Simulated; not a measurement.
# k-point convergence of GW for GaAs (F-43m)

Aim: the G0W0 gap of GaAs (F-43m) on a series of meshes, at fixed bands and cutoff.

Program: an electronic-structure code. Level of theory: G0W0 on PBE, plane waves, PAW; PAW set soft_1. Results are calculated unless marked as measured.

### Step 1. Starting point

Symmetry: F-43m, No. 216, cubic system. Conventional cell: a = 5.654 Å, b = 5.654 Å, c = 5.654 Å, α = 90.00°, β = 90.00°, γ = 90.00°. Nearest to Ga lie 4 As at 2.45 Å. Nearest to As lie 4 Ga at 2.45 Å. Farther neighbours are not listed.

The cell and positions come from the Crystallography Open Database and are kept as given unless a step says otherwise.

### Step 2. The 4×4×4 mesh

G0W0 replaces the xc potential by the self-energy, built once from these orbitals. Only a window of levels is corrected, while the sums run over the empty bands that the input names. This step takes PAW set soft_1 files.

input.yaml reads:

```yaml
crystal:
  lattice:
    - [0.0, 2.82685, 2.82685]
    - [2.82685, 0.0, 2.82685]
    - [2.82685, 2.82685, 0.0]
  atoms:
    - { symbol: Ga, position: [0.0, 0.0, 0.0] }
    - { symbol: As, position: [0.25, 0.25, 0.25] }
kpoints:
  mp_grid: { grid: [4, 4, 4] }
hamiltonian:
  xc: pbe
  pseudopotentials: { kind: paw, paw: { folder: soft_1 } }
scf:
  occupations: { method: fixed }
gw:
  n_empty_bands: 102
  ecut_chi: 100
  qp_bands: [v2, c2]
  qp_kpoints: band_edges
  screening: { model: contour_deformation }
```

Run with:

```sh
> dft run input.yaml --threads 3 --pin off --max-ram 92160MiB --backend cuda --events-out ev --progress --plain --runs-dir out --devices 1 --max-vram 13GiB
```

Numbers of over 12 decimals in the logs are rounded to 6 here.

The program printed:

```text
GPUs: using 1 of 1 available (devices: 1).
Engine: dft, x86_64-unknown-linux-gnu
Pseudopotentials: kind: paw
Pseudopotential: Ga, paw, valence charge 13, recommended cutoff 420 eV (normal), soft_1/Ga.paw
Pseudopotential: As, paw, valence charge 15, recommended cutoff 420 eV (normal), soft_1/As.paw
Functional definition: PBE
  parameter kappa = 0.804
  parameter beta = 0.066725
  exchange = pbe_x(kappa = kappa, mu = beta*pi^2/3)
  correlation = pbe_c(beta = beta)
device memory: the entry about to start is reckoned to put 0.8 GiB on a device that reports 43.4 GiB free (of which the cap on the GPU budget leaves the run 13.0 GiB)
GPU FFT provider: cuFFT
GPU libraries: cuBLAS 13.8.2, cuFFT 12.4.0, cuSOLVER 12.3.4
Crystal: 2 atoms, lattice volume = 45.179 Å³
Basis set: ecut = 420 eV, 893 PW (Γ)
Bands: 18, of which v1, the nominal top of the filled ones, is band 14 counted from 1 (13 counted from 0)
Symmetry: 24 space group operations
Space group: F-43m (ITA 216), of the structure as read, at distance tolerance 3.6e-5 Å
k-points: 8 of 64 (time reversal used)
Non-local potential: Ga, projectors of the file, l = 0: 2, l = 1: 2, l = 2: 3, l = 3: 1
Non-local potential: As, projectors of the file, l = 0: 2, l = 1: 2, l = 2: 3, l = 3: 1
PAW form: soft (Blöchl's): semilocal exchange-correlation on the pseudo side does not see the compensation charge
PAW one-centre angular grid: Ga, 590 points (default); XC on 64 Gauss nodes
PAW one-centre angular grid: As, 590 points (default); XC on 64 Gauss nodes
Initial density: superposition of atomic densities (chi_scale 0.1, normalization cell, long waves kept (reshape's long-wave potential 0.00 eV rms))
Initial wavefunctions: pseudopotential atomic-orbital guess
GPU buffer pool allocated for 19683 grid points (all kernels)
GPU transforms: local potential and band sums: pruned to the plane-wave sphere, on 25×27×27
Functional: x = pbe(κ = 0.804, μ = 0.219515), c = pbe(β = 0.066725)
SCF iter   1: F=—  HF=-8639.764876 eV  |F-HF|=—  |Δ(HF+E_count)|=         —  Δρ=4.60e-2  dr2=5.43e-1  ethr=3.10e-3  ⟨swp⟩=4.5  Hψ=622  notcnv=0  defer=10
preconditioner: auto → none  [insulator: Δε(μ)=0.521 eV  Ē_g=15.649 eV  n_scr=14 (ndim 8)  ℏωp=23.4 eV  f_vac=0.001  ε∞_Penn≈3.2]
SCF iter   2: F=—  HF=-8639.685823 eV  |F-HF|=—  |Δ(HF+E_count)|=   7.91e-2  Δρ=1.98e-2  dr2=9.93e-2  ethr=1.94e-3  ⟨swp⟩=2.0  Hψ=229  notcnv=0  defer=11
SCF iter   3: F=—  HF=-8639.679029 eV  |F-HF|=—  |Δ(HF+E_count)|=   6.79e-3  Δρ=5.60e-3  dr2=7.02e-3  ethr=3.55e-4  ⟨swp⟩=2.2  Hψ=243  notcnv=0  defer=10
SCF iter   4: F=—  HF=-8639.672949 eV  |F-HF|=—  |Δ(HF+E_count)|=   6.08e-3  Δρ=9.07e-4  dr2=1.52e-4  ethr=2.51e-5  ⟨swp⟩=2.5  Hψ=244  notcnv=0  defer=12
SCF iter   5: F=—  HF=-8639.673057 eV  |F-HF|=—  |Δ(HF+E_count)|=   1.08e-4  Δρ=2.88e-4  dr2=2.07e-5  ethr=5.42e-7  ⟨swp⟩=2.0  Hψ=271  notcnv=0  defer=11
SCF iter   6: F=—  HF=-8639.673070 eV  |F-HF|=—  |Δ(HF+E_count)|=   1.35e-5  Δρ=7.55e-5  dr2=1.41e-6  ethr=7.40e-8  ⟨swp⟩=2.0  Hψ=261  notcnv=0  defer=8
SCF iter   7: F=-8639.673071 eV  HF=-8639.673071 eV  |F-HF|=6.45e-8  |Δ(HF+E_count)|=   4.22e-7  Δρ=1.14e-5  dr2=4.49e-8  ethr=3.57e-10  ⟨swp⟩=4.0  Hψ=685  notcnv=0
SCF 1 converged in 7 iterations: F = -8639.673071 eV  dr2 = 4.49e-8
[...]
device memory: the entry about to start is reckoned to put 1.3 GiB on a device that reports 43.2 GiB free (of which the cap on the GPU budget leaves the run 13.0 GiB)
NSCF: frozen V_eff on 8 k-points
[...]
device memory: the entry about to start is reckoned to put 2.0 GiB on a device that reports 43.2 GiB free (of which the cap on the GPU budget leaves the run 13.0 GiB)
NSCF: frozen V_eff on 8 k-points
G₀W₀ screening: q 1/8
[... further progress lines ...]
device memory: the entry about to start is reckoned to put 0.3 GiB on a device that reports 43.2 GiB free (of which the cap on the GPU budget leaves the run 13.0 GiB)
NSCF: frozen V_eff on 1 k-points
SCF converged after 7 iterations
Free energy (F): -8639.673071 eV
Harris-Foulkes:  -8639.673071 eV  (|F-HF|=6.45e-8)
Internal energy: -8639.673071 eV  (E = F + TS)
E sigma→0 (E₀):  -8639.673071 eV
Fermi energy:    7.972274 eV
--- Per-component energies (eV) ---
  E_band       = -317.846635
  E_kinetic    = 210.415325
  E_local      = -3660.124984  (includes V_loc(G=0)·N_el)
  E_nonlocal   = -485.743421
  E_hartree    = 2134.173457
  E_xc         = -133.939773
  E_vxc        = -130.045653  (∫ρ·V_xc dr)
  E_paw        = -4005.725649  (= ΣΔE_a)
  E_vpaw       = -520.686171  (= ΣTr[D̂ρ^β])
  E_aug_tail   = -0.000239  (compensation charges beyond the density's cutoff)
  E_ewald      = -2698.727786
  E_smearing   = -0.000000  (= −TS)
  E_closure    = 0.000000  (closes the sum)
  Σ components = -8639.673071   (vs F -8639.673071, Δ=0.00e0)
--- Band table (eV; the first three rows and the last of 8) ---
  k-point 0: bands = [... 10 lower, -4.7569, 7.9723, 7.9723, 7.9723, 8.4793, 11.6785, 11.6785, 11.6785]
  k-point 1: bands = [... 10 lower, -4.0637, 3.8250, 7.2901, 7.2901, 9.4073, 12.5477, 12.5477, 13.9238]
  k-point 2: bands = [... 10 lower, -2.9882, 1.3203, 6.8251, 6.8251, 8.9575, 12.5878, 12.5878, 15.7167]
  k-point 7: bands = [... 10 lower, -2.1869, 1.3227, 4.4292, 4.6184, 12.5822, 12.6837, 13.3590, 14.0055]
--- G₀W₀: contour deformation, 7 samples at zero and on the imaginary axis and 2 off it, 64 q-points, 102 empty bands' worth ---
  eigenvalues of the whole cell's RPA ε∞ on this k-mesh (on a slab, of 1 + 4πα/V) = 140.2314, 140.2314, 140.2314; static W/v taken at q = 0 is 0.007131
  bands read: the sum over 116 bands ends inside a degenerate multiplet in 3 slots, whose members it reads at an even weight; the widest, k=0: bands 115 to 117 (counted from 1) at 2/3 each
  gw.qp_kpoints: band_edges: 5 of 8 stored k-points solved, in 1 pass; an edge of the gap read off the rows below is read off those points alone
    valence top: of the k-points left out ik 5 came nearest to being solved in a further pass, in band 14 (counted from 1, as in the quasiparticle table): it holds the edge there only if its correction is more favourable than any solved in that band by at least 1.226 eV; those differ by 0.096 eV
    conduction bottom: of the k-points left out ik 4 came nearest to being solved in a further pass, in band 15 (counted from 1, as in the quasiparticle table): it holds the edge there only if its correction is more favourable than any solved in that band by at least 1.118 eV; those differ by 0.561 eV
    ik  band        ε_KS         Σx   Σc(E_QP)       V_xc       Z   E_QP_lin       E_QP  E_QP is
     0    13      7.9723   -17.1616     1.4337   -15.3223  0.7576     7.5597     7.5666  root
     0    14      7.9723   -17.1616     1.4337   -15.3223  0.7576     7.5597     7.5666  root
     0    15      8.4793   -11.6241    -4.0129   -16.0509  0.7665     8.9004     8.8932  root
     0    16     11.6785    -7.7325    -4.3647   -12.1841  0.7528    11.7657    11.7654  root
     1    13      7.2901   -16.6131     1.5741   -14.6082  0.7533     6.8507     6.8592  root
     1    14      7.2901   -16.6131     1.5741   -14.6082  0.7533     6.8507     6.8592  root
     1    15      9.4073    -9.5859    -4.0152   -13.8137  0.7654     9.6215     9.6199  root
     1    16     12.5477    -7.8020    -4.5841   -12.4777  0.7507    12.6396    12.6393  root
     2    13      6.8251   -16.4951     1.7613   -14.2792  0.7495     6.3601     6.3705  root
     2    14      6.8251   -16.4951     1.7613   -14.2792  0.7495     6.3601     6.3705  root
     2    15      8.9575    -9.5721    -3.8994   -13.6501  0.7683     9.1372     9.1362  root
     2    16     12.5878    -7.2665    -4.5654   -11.8615  0.7455    12.6174    12.6173  root
     3    13      6.2742   -15.9982     1.8603   -13.6659  0.7429     5.7904     5.8022  root
     3    14      6.2742   -15.9982     1.8603   -13.6659  0.7429     5.7904     5.8022  root
     3    15      9.9347    -7.5989    -3.9703   -11.5607  0.7679     9.9261     9.9261  root
     3    16     11.2282    -8.5784    -4.3236   -13.0116  0.7534    11.3382    11.3378  root
     6    13      5.2848   -15.7949     2.2809   -13.0122  0.7279     4.7647     4.7829  root
     6    14      5.2848   -15.7949     2.2809   -13.0122  0.7279     4.7647     4.7829  root
     6    15      9.4175    -6.7456    -3.8463   -10.4445  0.7756     9.2707     9.2701  root
     6    16      9.6179    -8.0198    -3.8772   -11.8818  0.7696     9.6027     9.6027  root
```

It took 12 s on 1 × NVIDIA H100 80GB HBM3 (shared by 6 runs) with 3 threads of AMD EPYC 7R13 (Zen 3), shared host; peak memory 1.1 GiB; 9.3 s of CPU time.

This step gave:

| Property | Result |
| --- | --- |
| bands summed | 116 |
| RPA ε∞ on this mesh (eigenvalues) | 140.2, 140.2, 140.2 |
| plane waves in the screening matrix | 113 |
| q-points in the mesh | 64 |
| G0W0 gap on the mesh | 1.327 eV |
| k of the valence top | 0, 0, 0 |
| k of the conduction bottom | 0, 0, 0 |
| starting gap on the mesh | 0.5070 eV |
| Z at the valence top | 0.7576 |
| Z at the conduction bottom | 0.7665 |
| least direct G0W0 gap on the computed points | 1.327 eV |

The gap on the mesh goes from 0.51 eV to 1.33 eV, a correction of +0.82 eV. Between the two edge states, bare exchange in place of the xc potential would open the gap by 6.27 eV, and correlation takes back 5.45 eV.

### Step 3. The 6×6×6 mesh

A second mesh at equal bands and cutoff isolates the sampling error.

Edit input.yaml of step 2 so:

```diff
@@ -9,3 +9,3 @@
 kpoints:
-  mp_grid: { grid: [4, 4, 4] }
+  mp_grid: { grid: [6, 6, 6] }
 hamiltonian:
```

The program printed:

```text
GPUs: using 1 of 1 available (devices: 1).
[...]
GPU FFT provider: cuFFT
GPU libraries: cuBLAS 13.8.2, cuFFT 12.4.0, cuSOLVER 12.3.4
Crystal: 2 atoms, lattice volume = 45.179 Å³
Basis set: ecut = 420 eV, 893 PW (Γ)
Bands: 18, of which v1, the nominal top of the filled ones, is band 14 counted from 1 (13 counted from 0)
Symmetry: 24 space group operations
[...]
k-points: 16 of 216 (time reversal used)
[...]
GPU buffer pool allocated for 19683 grid points (all kernels)
[...]
SCF iter   1: F=—  HF=-8639.912317 eV  |F-HF|=—  |Δ(HF+E_count)|=         —  Δρ=4.43e-2  dr2=4.96e-1  ethr=3.10e-3  ⟨swp⟩=4.5  Hψ=1239  notcnv=0  defer=24
[...]
SCF iter   7: F=-8639.826293 eV  HF=-8639.826293 eV  |F-HF|=1.51e-8  |Δ(HF+E_count)|=   6.87e-8  Δρ=1.05e-5  dr2=3.92e-8  ethr=3.57e-10  ⟨swp⟩=4.2  Hψ=1320  notcnv=0
SCF 1 converged in 7 iterations: F = -8639.826293 eV  dr2 = 3.92e-8
[...]
0    13      7.9331   -16.8657     1.1486   -15.3218  0.7493     7.5257     7.5378  root
     0    14      7.9331   -16.8657     1.1486   -15.3218  0.7493     7.5257     7.5378  root
     0    15      8.4491   -12.0394    -3.6065   -16.0455  0.7606     8.8611     8.8488  root
     0    16     11.6676    -7.8370    -4.2425   -12.1900  0.7451    11.7788    11.7781  root
     1    13      7.5527   -16.5279     1.2408   -14.8767  0.7471     7.1287     7.1424  root
     1    14      7.5527   -16.5279     1.2408   -14.8767  0.7471     7.1287     7.1424  root
     1    15      9.5664   -10.4272    -3.7131   -14.3934  0.7566     9.8232     9.8195  root
     1    16     12.2146    -7.9984    -4.4041   -12.5239  0.7393    12.3368    12.3361  root
[...]
12    13      5.2564   -15.6704     2.1588   -13.0194  0.7205     4.7318     4.7643  root
    12    14      5.2564   -15.6704     2.1588   -13.0194  0.7205     4.7318     4.7643  root
    12    15      9.3994    -6.8910    -3.6848   -10.4650  0.7674     9.2892     9.2887  root
    12    16      9.5941    -8.1810    -3.7121   -11.9072  0.7613     9.6082     9.6082  root
[key lines of the parts left out:]
SCF converged after 7 iterations
Free energy (F): -8639.826293 eV
Fermi energy:    7.933069 eV
```

Run time: 19 s. Hardware: 1 × NVIDIA H100 80GB HBM3 (shared by 6 runs) with 3 threads; peak memory 1.1 GiB.

This step gave:

```
bands summed                                 : 116
RPA ε∞ on this mesh (eigenvalues)            : 50.08, 50.08, 50.08
plane waves in the screening matrix          : 113
q-points in the mesh                         : 216
G0W0 gap on the mesh                         : 1.311 eV
k of the valence top                         : 0, 0, 0
k of the conduction bottom                   : 0, 0, 0
starting gap on the mesh                     : 0.5160 eV
Z at the valence top                         : 0.7493
Z at the conduction bottom                   : 0.7606
least direct G0W0 gap on the computed points : 1.311 eV
```

Against the run with 4×4×4 mesh, 102 empty bands, screening to 100 eV, PAW set soft_1 files, the gap moves by −0.016 eV.

### Step 4. The 8×8×8 mesh

Edit input.yaml of step 3 so:

```diff
@@ -9,3 +9,3 @@
 kpoints:
-  mp_grid: { grid: [6, 6, 6] }
+  mp_grid: { grid: [8, 8, 8] }
 hamiltonian:
```

The program printed:

```text
GPUs: using 1 of 1 available (devices: 1).
[...]
GPU FFT provider: cuFFT
GPU libraries: cuBLAS 13.8.2, cuFFT 12.4.0, cuSOLVER 12.3.4
Crystal: 2 atoms, lattice volume = 45.179 Å³
Basis set: ecut = 420 eV, 893 PW (Γ)
Bands: 18, of which v1, the nominal top of the filled ones, is band 14 counted from 1 (13 counted from 0)
Symmetry: 24 space group operations
[...]
k-points: 29 of 512 (time reversal used)
[...]
23    16     12.0999    -6.8373    -4.2714   -11.0966  0.7464    12.0879    12.0879  root
    28    13      4.3954   -15.4086     2.5375   -12.3707  0.7019     3.8378     3.8950  root ?
    28    14      4.5886   -14.8378     2.3219   -12.0242  0.7068     4.0472     4.0969  root ?
    28    15     12.5493    -9.4656    -4.8424   -14.6014  0.7152    12.8492    12.8427  root
    28    16     12.6495    -7.3591    -4.3428   -11.6556  0.7366    12.6034    12.6032  root
[key lines of the parts left out:]
SCF converged after 7 iterations
Free energy (F): -8639.846300 eV
Fermi energy:    7.925754 eV
```

It took 37 s on 1 × NVIDIA H100 80GB HBM3 (shared by 6 runs) with 3 threads; peak memory 1.2 GiB; 47 s of CPU time.

Numbers from this step:

| Property | Result |
| --- | --- |
| bands summed | 116 |
| RPA ε∞ on this mesh (eigenvalues) | 28.03, 28.03, 28.03 |
| plane waves in the screening matrix | 113 |
| G0W0 gap on the mesh | 1.320 eV |
| k of the valence top | 0, 0, 0 |
| k of the conduction bottom | 0, 0, 0 |
| starting gap on the mesh | 0.5181 eV |
| least direct G0W0 gap on the computed points | 1.320 eV |

Against the run with 6×6×6 mesh, 102 empty bands, screening to 100 eV, PAW set soft_1 files, the gap moves by +0.009 eV.

### Step 5. The 10×10×10 mesh

Edit input.yaml of step 4 so:

```diff
@@ -9,3 +9,3 @@
 kpoints:
-  mp_grid: { grid: [8, 8, 8] }
+  mp_grid: { grid: [10, 10, 10] }
 hamiltonian:
```

The program printed:

```text
GPUs: using 1 of 1 available (devices: 1).
[...]
GPU FFT provider: cuFFT
GPU libraries: cuBLAS 13.8.2, cuFFT 12.4.0, cuSOLVER 12.3.4
Crystal: 2 atoms, lattice volume = 45.179 Å³
Basis set: ecut = 420 eV, 893 PW (Γ)
Bands: 18, of which v1, the nominal top of the filled ones, is band 14 counted from 1 (13 counted from 0)
Symmetry: 24 space group operations
[...]
k-points: 47 of 1000 (time reversal used)
[...]
34    16     12.1112    -6.8352    -4.2696   -11.1100  0.7511    12.1163    12.1163  root
    46    13      4.4657   -15.4126     2.4187   -12.4208  0.7071     3.9007     3.8927  root
    46    14      4.6401   -14.8824     2.2370   -12.0935  0.7118     4.0887     4.0881  root ?
    46    15     11.8469    -7.3577    -4.2446   -11.6117  0.7494    11.8564    11.8564  root
    46    16     11.9696    -8.8097    -4.4875   -13.5061  0.7354    12.1812    12.1785  root
[key lines of the parts left out:]
SCF converged after 7 iterations
Free energy (F): -8639.850036 eV
Fermi energy:    7.924051 eV
```

Elapsed: 88 s, on 1 × NVIDIA H100 80GB HBM3 (shared by 6 runs) with 3 threads; peak memory 1.3 GiB; 2.4 min of CPU time.

Numbers from this step:

| Item | Value |
| --- | --- |
| bands summed | 116 |
| RPA ε∞ on this mesh (eigenvalues) | 20.21, 20.21, 20.21 |
| plane waves in the screening matrix | 113 |
| G0W0 gap on the mesh | 1.336 eV |
| k of the valence top | 0, 0, 0 |
| k of the conduction bottom | 0, 0, 0 |
| starting gap on the mesh | 0.5186 eV |
| least direct G0W0 gap on the computed points | 1.336 eV |

Against the run with 8×8×8 mesh, 102 empty bands, screening to 100 eV, PAW set soft_1 files, the gap moves by +0.016 eV.

### Step 6. The meshes together

Times are wall times on 1 × NVIDIA H100 80GB HBM3 (shared by 6 runs) with 3 threads of AMD EPYC 7R13 (Zen 3), shared host, good to a factor of about two.

| mesh | points | irreducible | start (eV) | G0W0 (eV) | shift (eV) | RPA ε∞ (mean) | time |
| --- | --- | --- | --- | --- | --- | --- | --- |
| 4×4×4 | 64 | 8 | 0.507 | 1.327 | +0.820 | 140.23 | 12 s |
| 6×6×6 | 216 | 16 | 0.516 | 1.311 | +0.795 | 50.08 | 19 s |
| 8×8×8 | 512 | 29 | 0.518 | 1.320 | +0.802 | 28.03 | 37 s |
| 10×10×10 | 1000 | 47 | 0.519 | 1.336 | +0.817 | 20.21 | 88 s |

### Step 7. Results

```json
{
  "4×4×4": "1.327 eV (shift +0.820)",
  "6×6×6": "1.311 eV (shift +0.795)",
  "8×8×8": "1.320 eV (shift +0.802)",
  "10×10×10": "1.336 eV (shift +0.817)",
  "settings": "PBE start, 102 empty bands, 100 eV"
}
```

**Reading.** The shift is +0.82 eV on 4×4×4 and +0.82 eV on 10×10×10; the last step moves it by +0.015 eV. The RPA ε∞ (mean) ranges from 20.21 to 140.23 and ends at 20.21; the coarsest mesh overstates it. From 64 to 1000 points the time grows 7.3-fold. Bands and cutoff are modest here, so the values stand off the basis limit. The many-body steps are scalar-relativistic: spin-orbit coupling is not in them. The program marks a band-edge row as in doubt, so the gap is less sure than its digits.

[Paths, hosts, dates, memory and timing lines, banners, echoed tables and standing remarks are left out of the program output.]

[Logs are printed without paths, hosts, clocks, repeated set-up lines and the standing remarks that a program may print on its own settings, such as how far it seeks lower states.]

[Runs of the session that timed out or met a known fault of the program may be left out.]

[Cells called generated may have been cut or substituted from an entry of the Crystallography Open Database or the Materials Project.]

[Hosts, paths, dates, database ids (printed as entryN), source tags and the programs' standing remarks are cut or masked in the printed files.]
